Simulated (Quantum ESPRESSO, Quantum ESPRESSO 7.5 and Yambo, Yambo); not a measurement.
# CaF2 (Fluorite): a self-consistent loop beyond G0W0, cycle by cycle

Wanted: G0W0 and self-consistent gaps of CaF2 (Fluorite).

Method: PBE and many-body steps on it, plane waves, in Quantum ESPRESSO 7.5 and Yambo 5.3.0.

## (1) Set-up

Symmetry: Fm-3m, No. 225, cubic system. The conventional cell has a = 5.462 Å, b = 5.462 Å, c = 5.462 Å, α = 90.00°, β = 90.00°, γ = 90.00°. Ca has 8 F at 2.37 Å nearest. Nearest to F lie 4 Ca at 2.37 Å. Farther neighbours and most contacts between anions are not listed.

The cell and positions come from the Crystallography Open Database and are kept as given unless a step says otherwise.

## (2) Empty states on the mesh, 4×4×4 mesh, 141 bands

This step: Quantum ESPRESSO 7.5; DFT, PBE, plane waves, norm-conserving pseudopotentials.

The sums over transitions need many empty states on a uniform mesh; this step solves for them.

pw.in reads:

```
&control
  calculation = 'nscf'
  prefix = 'x'
  outdir = 'o'
  pseudo_dir = 'pseudo'
/
&system
  ibrav = 0
  nat = 3
  ntyp = 2
  ecutwfc = 72.0
  nbnd = 141
  force_symmorphic = .true.
/
&electrons
  conv_thr = 1e-9
  electron_maxstep = 80
  diago_full_acc = .true.
  diago_thr_init = 5e-6
/
ATOMIC_SPECIES
  Ca 40.078 Ca.upf
  F 18.998 F.upf
CELL_PARAMETERS angstrom
  0.0000000000 2.7310000000 2.7310000000
  2.7310000000 0.0000000000 2.7310000000
  2.7310000000 2.7310000000 -0.0000000000
ATOMIC_POSITIONS crystal
  Ca 0.0000000000 0.0000000000 0.0000000000
  F 0.2500000000 0.2500000000 0.2500000000
  F 0.7500000000 0.7500000000 0.7500000000
K_POINTS automatic
  4 4 4 0 0 0
```

The run is started by

```sh
$ OMP_NUM_THREADS=1 mpirun -n 8 pw.x -nk 4 -in pw.in > pw.out
```

What it wrote:

```text
Program PWSCF v.7.5 starts

     This program is part of the open-source Quantum ESPRESSO suite
     for quantum simulation of materials; please cite
         "P. Giannozzi et al., J. Phys.:Condens. Matter 21 395502 (2009);
         "P. Giannozzi et al., J. Phys.:Condens. Matter 29 465901 (2017);
         "P. Giannozzi et al., J. Chem. Phys. 152 154105 (2020);
     in publications or presentations arising from this work. More details at

     Atomic positions and unit cell read from directory:
     o/x.save/

     Message from routine setup:
[...]
75.2374  75.2374  75.9584  75.9584  77.1925  77.1925  79.2063  79.6744
     [... 6 further rows ...]
   113.6307 113.6307 114.9643 114.9643 115.0814 115.0814 116.1288 120.0812
   120.0812 120.6785 120.7921 122.2830 122.5807

          k = 0.3536 0.0000 0.0000 (  2858 PWs)   bands (ev):

     [... further k-points ...]

     highest occupied, lowest unoccupied level (ev):     3.3957   10.7279

     XML data file, pseudopotentials, collected wavefunctions

=------------------------------------------------------------------------------=
   JOB DONE.
=------------------------------------------------------------------------------=
```

Elapsed: 7.7 s, on 8 MPI ranks of Arm Neoverse N1, shared host; peak memory 0.5 GiB; 61 s of CPU time.

This step gave:

* gap: 7.332 eV
* k of the valence top: 0, -0.5, -0.5
* k of the conduction bottom: 0, 0, 0
* least direct gap: 7.585 eV
* k points computed: 8
* lowest point of the top converged band, above the valence top: 118.2156 eV

On this mesh the gap is 7.332 eV.

The density comes from a self-consistent run that is not shown.

## (3) Conversion and set-up

This step: Yambo 5.3.0; conversion and set-up on PBE, plane waves, norm-conserving pseudopotentials.

The states are converted to the many-body program's format and the q mesh is built.

The run is started by

```sh
$ (cd o/x.save; p2y > p2y.log; mv SAVE ../..); yambo > setup.log
```

What it wrote:

```text
 Yambo, version 5.3.0

 [02] CORE Variables Setup
 =========================

  [02.01] Unit cells
  ==================

  Cell kind             :  FCC
  Atoms in the cell     :  Ca  F
  number of Ca atoms    :  1
  number of F  atoms    :  2

  List of atomic masses
  Mass of Ca    :  40.07800
  Mass of F     :  18.99800

  List of atomic coordinates    : [cc]
  Ca1       :  0.000000  0.000000  0.000000  order 1
  F1       :  2.580421  2.580421  2.580421  order 2
  F2       :  7.741263  7.741263  7.741263  order 3

  Alat factors          :  5.160842  5.160842  5.160842 [a.u.]
[...]
==========================================

 IBZ Q-points                                      :   8
 BZ  Q-points                                      :   64

 K/Q-points units:
 rlu = crystal or reduced units; cc = cartesian coordinates; iku = interal k-units

 Q [1]          [rlu]:  0.000000  0.000000  0.000000
 Q [2]          [rlu]:  0.45732E-17  0.45732E-17  0.25000
 Q [3]          [rlu]: -0.91463E-17 -0.91463E-17 -0.50000
[...]
Q [7]          [rlu]: -0.34296E-17 -0.50000     -0.50000
 Q [8]          [rlu]:  0.250000 -0.500000 -0.250000

  [03.01] X indexes
  =================

   [03.01.01] Sigma indexes
   ========================

 [06] Game Over & Game summary
```

## (4) G0W0

Now the one-shot GW correction: screening in the RPA, then the self-energy of the levels asked for.

This step: G0W0 on PBE, plane waves, norm-conserving pseudopotentials.

gw1.in reads:

```
HF_and_locXC
gw0
dyson
ppa
em1d
rim_cut
RandQpts= 1000000
RandGvec= 1 RL
EXXRLvcs= 72 Ry
VXCRLvcs= 288 Ry
Chimod= "HARTREE"
% BndsRnXp
 1 | 141 |
%
NGsBlkXp= 15 Ry
% LongDrXp
 1 | 1 | 1 |
%
% GbndRnge
 1 | 141 |
%
DysSolver= "n"
ExtendOut
PPAPntXp= 27.21138 eV
% QPkrange
 7 | 7 | 11 | 14 |
 1 | 1 | 11 | 14 |
%
```

The run is started by

```sh
$ OMP_NUM_THREADS=1 mpirun -n 8 yambo -F gw1.in -J gw1 -C gw1 > gw1.log
```

What it wrote:

```text
 Yambo, version 5.3.0

 [02] CORE Variables Setup
 =========================

  [... cell, symmetries and grids as in the set-up ...]

  [02.05] Energies & Occupations
  ==============================

  [X] === General ===
  [X] Electronic Temperature                        :  0.000000  0.000000 [eV K]
  [X] Bosonic    Temperature                        :  0.000000  0.000000 [eV K]
  [X] Finite Temperature mode                       : no
  [X] El. density                                   :  0.58914E+24 [cm-3]
  [X] Fermi Level                                   :  3.395673 [eV]

  [X] === Gaps and Widths ===
  [X] Conduction Band Min                           :  7.332257 [eV]
  [X] Valence Band Max                              :  0.000000 [eV]
  [X] Filled Bands                                  :  12
  [X] Empty Bands                                   :   13  141
  [X] Direct Gap                                    :  7.585009 [eV]
  [X] Direct Gap localized at k                     :  1
  [X] Indirect Gap                                  :  7.332257 [eV]
  [X] Indirect Gap between kpts                     :   7   1
  [X] Last valence band width                       :  0.829783 [eV]
  [X] 1st conduction band width                     :  2.070361 [eV]

 [03] Transferred momenta grid and indexing
 ==========================================

 IBZ Q-points                                      :   8
 BZ  Q-points                                      :   64

 K/Q-points units:
 rlu = crystal or reduced units; cc = cartesian coordinates; iku = interal k-units

 Q [1]          [rlu]:  0.000000  0.000000  0.000000
 Q [2]          [rlu]:  0.45732E-17  0.45732E-17  0.25000
 Q [3]          [rlu]: -0.91463E-17 -0.91463E-17 -0.50000
 Q [4]          [rlu]:  0.17148E-17  0.25000      0.25000
 Q [5]          [rlu]:  0.35773E-17  0.25000      0.50000
 Q [6]          [rlu]: -0.91463E-17  0.25000     -0.25000
 Q [7]          [rlu]: -0.34296E-17 -0.50000     -0.50000
 Q [8]          [rlu]:  0.250000 -0.500000 -0.250000

 [04] Coloumb potential Random Integration (RIM)
 ===============================================

  [04.01] RIM initialization
  ==========================

  * Diagonal components only detected *

  8 x (sBL volume)        :  0.112787 [a.u.]
  sBZ random points       :  1000000
  Points outside the sBZ  :   7968281
  RL volume               :  0.902294 [a.u.]
  Integrated volume       :  0.905885 [a.u.]

  [04.02] RIM integrals
  =====================

  Gamma point sphere radius             :  0.087640 [a.u.]
  Points outside the sphere             :   800476
  [Int_sBZ(q=0) 1/q^2]*(Vol_sBZ)^(-1/3) =:  7.776341
                                 should be <:  7.795600

  Summary of Coulomb integrals for non-metallic bands |Q|[au] RIM/Bare

  Q [1] 0.100000E-4 0.997530 * Q [2] 0.263591 1.070250
  Q [4] 0.304368 1.068537 * Q [6] 0.430442 1.029264
  Q [5] 0.504738 1.023645 * Q [3] 0.527181 1.020007
  Q [7] 0.608736 1.016961 * Q [8] 0.680588 1.014075

 [05] Dipoles
 ============

  [05.01] Setup: observables and procedures
  =========================================

 [06] Dynamic Dielectric Matrix (PPA)
 ====================================

 [SLK-Inversion]  Pools        :  2
 [SLK-Inversion]  BLACS grid   :  2  2

 [WR./gw1//ndb.pp]---------------------------------------------------------------
  Brillouin Zone Q/K grids (IBZ/BZ)                :    8   64    8   64
  RL vectors                                       :   3527 [WF]
  Coulomb cutoff potential                         : none
  Electronic Temperature                           :  0.000000 [K]
  Bosonic    Temperature                           :  0.000000 [K]
  PPA    diel. fun.  energies                      : Perdew, Burke & Ernzerhof(X)+Perdew, Burke & Ernzerhof(C)
  wavefunctions                                    : Perdew, Burke & Ernzerhof(X)+Perdew, Burke & Ernzerhof(C)
  Global Gauge                                     : length
  X matrix size                                    :  307
  X band range                                     :    1  141
  X e/h energy range                               : -1.000000 -1.000000 [eV]
  X Time ordering                                  : R
  X Hxc Kernel                                     : HARTREE
  X Drude frequency                                :  0.000000  0.000000
  X poles                                          :  100.0000 [o/o]
  RL vectors in the sum                            :   3527
  [r,Vnl] included                                 : yes
  Field direction                                  :  0.577350E-5  0.577350E-5  0.577350E-5
  BZ energy Double Grid                            : no
  BZ energy DbGd points                            : 0
  BZ Q point size factor                           : -1.000000
  X Optical Averaged directions                    : none

 [07] Local Exchange-Correlation + Non-Local Fock
 ================================================

 [VXC] Plane waves :  22659
 [EXS] Plane waves :  2837

 QP @ state[ 1 ] K range:  1  1
 QP @ state[ 1 ] b range:  11  14
 QP @ state[ 2 ] K range:   7   7
 QP @ state[ 2 ] b range:  11  14

 [xc] Functional : Perdew, Burke & Ernzerhof(X)+Perdew, Burke & Ernzerhof(C)
 [xc] LIBXC used to calculate xc functional
  PP Number of Atomic Species                      :  2
  NLCC RL compoments                               :  22659
  PP Number of Atomic Species                      :  2
  NLCC RL compoments                               :  22659

 [xc] E_xc :  -14.53482 [Ha]
      E_xc :  -29.06965 [Ry]

  Local XC kind (lXC) : Perdew, Burke & Ernzerhof(X)+Perdew, Burke & Ernzerhof(C)
  Non-Local XC kind (nlXC) : Hartree-Fock

  Corrections @ K [1] :  [eV]
 <11|nlXC|11> = -30.27456  0.92516E-17 <11|lXC|11> = -22.74377  0.37763E-15
 <12|nlXC|12> = -30.27455 -0.38549E-17 <12|lXC|12> = -22.74377 -0.94408E-16
 <13|nlXC|13> = -5.124449  0.27467E-18 <13|lXC|13> = -9.285596 -0.47204E-16
 <14|nlXC|14> = -7.273214 -0.15635E-17 <14|lXC|14> = -14.76294  0.47204E-16

  Corrections @ K [7] :  [eV]
 <11|nlXC|11> = -30.05481  0.66491E-17 <11|lXC|11> = -22.57273  0.18882E-15
 <12|nlXC|12> = -30.68656 -0.10121E-17 <12|lXC|12> = -23.18222  0.000000
 <13|nlXC|13> = -7.394838  0.74016E-18 <13|lXC|13> = -13.31170  0.10621E-15
 <14|nlXC|14> = -8.417167  0.10517E-17 <14|lXC|14> = -15.90137  0.94408E-16

 [08] Dyson equation: Newton solver
 ==================================

  [08.01] G0W0 (W PPA)
  ====================

  [  GW  ] Bands range     :    1  141
  [GW/PPA] G damping       :  0.100000 [eV]

  QP @ state[ 1 ] K range:  1  1
  QP @ state[ 1 ] b range:  11  14
  QP @ state[ 2 ] K range:   7   7
  QP @ state[ 2 ] b range:  11  14

   Sc/G bands                                       :    1  141
   Sc/G damping                                     :  0.100000 ev
   Sc bands terminator                              : no
   Sx RL components                                 :  2837

   QP @ state[ 1 ] K range                          :  1  1
   QP @ state[ 1 ] b range                          :  11  14
   QP @ state[ 2 ] K range                          :   7   7
   QP @ state[ 2 ] b range                          :  11  14
   GF energies kind                                 : Perdew, Burke & Ernzerhof(X)+Perdew, Burke & Ernzerhof(C)
   GF WF`s kind                                     : Perdew, Burke & Ernzerhof(X)+Perdew, Burke & Ernzerhof(C)
   Xs energies kind                                 : Perdew, Burke & Ernzerhof(X)+Perdew, Burke & Ernzerhof(C)
   Xs WF`s kind                                     : Perdew, Burke & Ernzerhof(X)+Perdew, Burke & Ernzerhof(C)

 [11] Game Over & Game summary
```

Numbers from this step:

| Item | Value |
| --- | --- |
| G0W0 gap on the points computed | 10.29 eV |
| starting gap on the mesh | 7.332 eV |
| k of the valence top | 0, -0.5, -0.5 |
| k of the conduction bottom | 0, 0, 0 |
| least direct G0W0 gap on the computed points | 10.62 eV |
| Z at the valence top | 0.8131 |
| Z at the conduction bottom | 0.8898 |

The gap on the mesh goes from 7.33 eV to 10.29 eV, a correction of +2.96 eV.

## (5) evGW0, cycle 1

This step: evGW0 on PBE, plane waves, norm-conserving pseudopotentials.

gw3.in, as its differences from gw1.in of step 4:

```diff
@@ -25,4 +25,4 @@
 % QPkrange
- 7 | 7 | 11 | 14 |
- 1 | 1 | 11 | 14 |
+ 1 | 8 | 7 | 17 |
 %
+GfnQPdb= "E < ./gw2/ndb.QP"
```

The run is started by

```sh
$ OMP_NUM_THREADS=1 mpirun -n 8 yambo -F gw3.in -J gw3,gw1_W -C gw3 > gw3.log
```

What it wrote:

```text
 Yambo, version 5.3.0

 [02] CORE Variables Setup
 =========================

  [... cell, symmetries and grids as in the set-up ...]

  [02.05] Energies & Occupations
  ==============================

  [X] === General ===
  [X] Electronic Temperature                        :  0.000000  0.000000 [eV K]
  [X] Bosonic    Temperature                        :  0.000000  0.000000 [eV K]
  [X] Finite Temperature mode                       : no
  [X] El. density                                   :  0.58914E+24 [cm-3]
  [X] Fermi Level                                   :  3.395673 [eV]

  [X] === Gaps and Widths ===
  [X] Conduction Band Min                           :  7.332257 [eV]
  [X] Valence Band Max                              :  0.000000 [eV]
  [X] Filled Bands                                  :  12
  [X] Empty Bands                                   :   13  141
  [X] Direct Gap                                    :  7.585009 [eV]
  [X] Direct Gap localized at k                     :  1
  [X] Indirect Gap                                  :  7.332257 [eV]
  [X] Indirect Gap between kpts                     :   7   1
  [X] Last valence band width                       :  0.829783 [eV]
  [X] 1st conduction band width                     :  2.070361 [eV]

 [03] Transferred momenta grid and indexing
 ==========================================

 IBZ Q-points                                      :   8
 BZ  Q-points                                      :   64

 K/Q-points units:
 rlu = crystal or reduced units; cc = cartesian coordinates; iku = interal k-units

 Q [1]          [rlu]:  0.000000  0.000000  0.000000
 Q [2]          [rlu]:  0.45732E-17  0.45732E-17  0.25000
 Q [3]          [rlu]: -0.91463E-17 -0.91463E-17 -0.50000
[...]
[G+QP] Direct Gap localized at k                  :  1
  [G+QP] Indirect Gap                               :  10.29150 [eV]
  [G+QP] Indirect Gap between kpts                  :   7   1
  [G+QP] Last valence band width                    :  1.035117 [eV]
  [G+QP] 1st conduction band width                  :  4.251124 [eV]

  [coarse-grid] Minimum Bare Gap        [ev]:  7.332257
  [coarse-grid] Minimum Gap Correction  [ev]:  2.959242

  Eqp @ K [1]
  -43.26674 -23.84794 -22.92311 -20.37484 -20.37484 -20.37484  -2.47048  -2.46929
   -2.46406  -0.32334  -0.32362  -0.32366  10.29150  14.29141  14.29155  16.96434
   16.96505  16.98562  25.78132  25.78132  25.78132  34.81630  35.95894  35.95894
  Eqp @ K [2]
[...]
Eqp @ K [3]
[...]
Eqp @ K [4]
[...]
Eqp @ K [5]
[...]
[... 2 further k-points ...]
  Eqp @ K [8]
[...]
-1.26999  -1.27074  -0.30911  -0.11037  12.88052  15.06702  15.13569  15.13558
   16.57908  21.91217  23.78233  23.78233  23.85985  33.22064  33.68912  33.68912

 [07] Dipoles
 ============

  [07.01] Setup: observables and procedures
  =========================================

 [08] Dynamic Dielectric Matrix (PPA)
 ====================================

   Sc/G bands                                       :    1  141
   Sc/G damping                                     :  0.100000 ev
   Sc bands terminator                              : no
   Sx RL components                                 :  2837

   QP @ state[ 1 ] K range                          :   1   8
   QP @ state[ 1 ] b range                          :   7  17
   GF energies kind                                 : Perdew, Burke & Ernzerhof(X)+Perdew, Burke & Ernzerhof(C)+ E < ./gw2/ndb.QP + @E Fit
   GF WF`s kind                                     : Perdew, Burke & Ernzerhof(X)+Perdew, Burke & Ernzerhof(C)
   Xs energies kind                                 : Perdew, Burke & Ernzerhof(X)+Perdew, Burke & Ernzerhof(C)
   Xs WF`s kind                                     : Perdew, Burke & Ernzerhof(X)+Perdew, Burke & Ernzerhof(C)

 [13] Game Over & Game summary
```

Numbers from this step:

| Property | Result |
| --- | --- |
| quasiparticle gap on the mesh | 10.62 eV |
| gap of the density functional on the mesh | 7.332 eV |
| k of the valence top | 0, -0.5, -0.5 |
| k of the conduction bottom | 0, 0, 0 |
| least direct quasiparticle gap on the computed points | 10.95 eV |
| Z at the valence top | 0.8203 |
| Z at the conduction bottom | 0.9127 |

Against G0W0 in Yambo (4×4×4 mesh, 141 bands, screening to 204.1 eV, Godby-Needs plasmon pole), the gap moves by +0.326 eV.

The program's own table gives 10.876 eV, which is too large where the input levels are shifted: this version takes Σc at the unshifted level E₀, yet steps from the shifted one. The value above is the Newton step from E₀, E₀ + Z(Σc + Σx − Vxc), rebuilt from the printed columns.

## (6) evGW0, cycle 2

The corrected levels of the last cycle go back in.

gw4.in, as its differences from gw3.in of step 5:

```diff
@@ -27,2 +27,2 @@
 %
-GfnQPdb= "E < ./gw2/ndb.QP"
+GfnQPdb= "E < ./gw3_fix/ndb.QP"
```

The run is started by

```sh
$ OMP_NUM_THREADS=1 mpirun -n 8 yambo -F gw4.in -J gw4,gw1_W -C gw4 > gw4.log
```

What it wrote:

```text
 Yambo, version 5.3.0

 [02] CORE Variables Setup
 =========================

  [... cell, symmetries and grids as in the set-up ...]

  [02.05] Energies & Occupations
  ==============================

  [X] === General ===
  [X] Electronic Temperature                        :  0.000000  0.000000 [eV K]
  [X] Bosonic    Temperature                        :  0.000000  0.000000 [eV K]
  [X] Finite Temperature mode                       : no
  [X] El. density                                   :  0.58914E+24 [cm-3]
[...]
Sx RL components                                 :  2837

   QP @ state[ 1 ] K range                          :   1   8
   QP @ state[ 1 ] b range                          :   7  17
   GF energies kind                                 : Perdew, Burke & Ernzerhof(X)+Perdew, Burke & Ernzerhof(C)+ E < ./gw2/ndb.QP + @E Fit+ E < ./gw3_fix/
   GF WF`s kind                                     : Perdew, Burke & Ernzerhof(X)+Perdew, Burke & Ernzerhof(C)
   Xs energies kind                                 : Perdew, Burke & Ernzerhof(X)+Perdew, Burke & Ernzerhof(C)
   Xs WF`s kind                                     : Perdew, Burke & Ernzerhof(X)+Perdew, Burke & Ernzerhof(C)

 [13] Game Over & Game summary
```

Numbers from this step:

```
quasiparticle gap on the mesh                         : 10.65 eV
gap of the density functional on the mesh             : 7.332 eV
k of the valence top                                  : 0, -0.5, -0.5
k of the conduction bottom                            : 0, 0, 0
least direct quasiparticle gap on the computed points : 10.99 eV
```

Against the cycle before, the gap moves by +0.036 eV.

The program's own table gives 10.932 eV, which is too large where the input levels are shifted: this version takes Σc at the unshifted level E₀, yet steps from the shifted one. The value above is the Newton step from E₀, E₀ + Z(Σc + Σx − Vxc), rebuilt from the printed columns.

[end of part 1 of 2]

[Paths, hosts, dates, memory and timing lines, banners, echoed tables and standing remarks are left out of the program output.]

[Logs are printed without paths, hosts, clocks, repeated set-up lines and the standing remarks that a program may print on its own settings, such as how far it seeks lower states.]

[Runs of the session that timed out or met a known fault of the program may be left out.]

[Hosts, paths, dates, database ids (printed as entryN), source tags and the programs' standing remarks are cut or masked in the printed files.]
